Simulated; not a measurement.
# MgS (Niningerite): gap against volume, fitted and tested on a withheld row

System: MgS (Niningerite), 1 Mg and 1 S in the cell, space group Fm-3m. From the study “MgS (Niningerite): band edges against volume”.

Method: DFT r2SCAN, scalar-relativistic, plane waves, PAW; PAW set soft_1. Settings shared by all rows: cutoff 500 eV, 6×6×6 k-mesh, Gaussian occupations, smearing width 0.01 eV, PAW set soft 1. A parabola through the 5 volumes nearest rest with the conduction minimum at X gives dE_g/dlnV = -2.14 eV at V/V0 = 1, and the pressures give a bulk modulus of 80 GPa there, so the gap moves by 27 meV/GPa. Semilocal functionals usually give gaps that are too small, and light masses that are too light along with them. Without spin–orbit coupling the valence top is threefold; the coupling would split off one band and change the heavy-hole masses.

Each row is one run; the cell is scaled evenly and the fractional positions agree within 0.0002.

The table, with one value held back (times on 4 threads of Arm Neoverse V1, shared host):

```csv
volume (Å³/atom),gap (eV),time
15.517,3.7252,1.4 s
16.046,3.6601,1.5 s
16.575,?,1.4 s
16.927,3.5519,1.5 s
17.28,3.5089,1.5 s
17.633,3.4660,1.5 s
17.985,3.4234,1.6 s
18.338,3.3810,1.6 s
18.69,3.3388,1.6 s
```

Q: Fit the rows given and predict the gap at volume = 16.575 Å³/atom.

**Law.** While the same band edges bound the gap, it moves smoothly with the deformation; a parabola in u = ln(V/17.28) holds the slope and its change. In symbols, E_g = c0 + c1 u + c2 u², with gap in eV.

**Fit.** Least squares on 8 rows gives c0 = 3.50889, c1 = -2.10218 and c2 = -0.849903.

```csv
volume (Å³/atom),u,computed,fit,computed − fit
15.517,-0.10761,3.7252,3.72527,-0.00007
16.046,-0.07409,3.6601,3.65998,0.00012
16.927,-0.02064,3.5519,3.55192,-0.00002
17.28,0,3.5089,3.50889,0.00001
17.633,0.020222,3.4660,3.46603,-0.00003
17.985,0.039988,3.4234,3.42347,-0.00007
18.338,0.059426,3.3810,3.38097,0.00003
18.69,0.078439,3.3388,3.33877,0.00003
```

The slope at u = 0 is -2.1 eV per unit of ln V, the volume deformation potential of the gap.

**Prediction.** At volume = 16.575 Å³/atom, u = -0.041654, so the law predicts 3.59498 eV. The computed value is 3.5950 eV, within one unit of its last digit of the prediction. The row lies between fitted rows, so this is an interpolation. The miss is of the size of the rounding of the printed values.

[Launcher and loader lines and one remark on files are left out of these logs.]

[Logs are printed without paths, hosts, clocks, repeated set-up lines and the standing remarks that a program may print on its own settings, such as how far it seeks lower states.]

[Hosts, paths, dates, database ids (printed as entryN), source tags and the programs' standing remarks are cut or masked in the printed files.]
